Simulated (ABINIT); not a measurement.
# Calculated records

```cif
data_cdse
_symmetry_space_group_name_H-M 'P6_3mc'
_symmetry_Int_Tables_number 186
_cell_length_a 4.2491
_cell_length_b 4.2491
_cell_length_c 6.9442
_cell_angle_alpha 90.000
_cell_angle_beta 90.000
_cell_angle_gamma 120.000
_cell_volume 108.58
loop_
_atom_site_label
_atom_site_type_symbol
_atom_site_symmetry_multiplicity
_atom_site_Wyckoff_symbol
_atom_site_fract_x
_atom_site_fract_y
_atom_site_fract_z
_atom_site_occupancy
Cd1 Cd 2 b 0.33333 0.66667 0.00483 1
Se1 Se 2 b 0.33333 0.66667 0.38017 1
_calc_subject 'CdSe (Cadmoselite): zone-centre phonons'
_calc_method 'DFT LDA, scalar-relativistic, plane waves, JTH PAW pseudopotentials'
_calc_program 'ABINIT 10.8.3'
_calc_settings_of_one_run 'cutoff 18 Ha, 10×10×4 k-mesh, nonlocal form spherical harmonics, fixed occupations, q point (0, 0, 0), field response on, tolvrs 1.00e-10'
_calc_notes 'The database entry behind the starting cell differs from later determinations by our own check (inner coordinate of an old entry). The field response is not converged in its k mesh. ε∞, the Born charges and what follows from them are probably not converged in the k mesh. These are harmonic frequencies at zero temperature: anharmonic shifts and linewidths and thermal expansion are left out.'
_calc_space_group_after_relaxation 'P6_3mc'
_calc_volume_per_atom '27.1 Å³'
_calc_highest_optical_zone_centre_mode_no_lo_to_term '192.1 cm⁻¹'
_calc_lowest_optical_zone_centre_mode '33.1 cm⁻¹'
_calc_highest_mode_moved_by_the_lo_to_term_probably_not_converged_in_the_k_mesh '207.4 cm⁻¹'
_calc_mean_high_frequency_dielectric_constant_probably_not_converged_in_the_k_mesh '7.81'
_calc_largest_born_charge_in_size_third_of_the_trace_probably_not_converged_in_the_k_mesh '2.15 e'
_calc_mean_static_dielectric_constant_probably_not_converged_in_the_k_mesh '10.7'
_calc_imaginary_optical_modes_at_the_zone_centre_no_q_mesh_in_this_session 'none'
```

Wall times in the study that this comes from, which may hold more runs than are used here (ABINIT, LDA, CdSe, 4 atoms), on shared hosts:

| run | k-mesh | cutoff | hardware | runs | wall time |
| --- | --- | --- | --- | --- | --- |
| single point | 6×6×4 | 18 Ha | 16 MPI ranks of Arm Neoverse V2 | 1 | 8.1 s |
| relax cell and atoms | 9×9×4 | 24 Ha | 16 MPI ranks of Arm Neoverse V2 | 1 | 6 min |
| single point | 10×10×4 | 18 Ha | 16 MPI ranks of Arm Neoverse V2 | 1 | 14 s |
| non-self-consistent bands | 10×10×4 | 18 Ha | 16 MPI ranks of Arm Neoverse V2 | 1 | 10 s |
| zone-centre linear response | 10×10×4 | 18 Ha | 16 MPI ranks of Arm Neoverse V2 | 1 | 10 min |
| zone-centre analysis | 10×10×4 | 18 Ha | 1 thread of Arm Neoverse V2 | 2 | 0.53 s each |

Each time is that of one step. Some steps read the files of earlier runs, which need not all be listed here.

[Host names and launcher messages were left out of these logs when they were recorded.]

[Logs are printed without paths, hosts, clocks, repeated set-up lines and the standing remarks that a program may print on its own settings, such as how far it seeks lower states.]

[Hosts, paths, dates, database ids (printed as entryN), source tags and the programs' standing remarks are cut or masked in the printed files.]
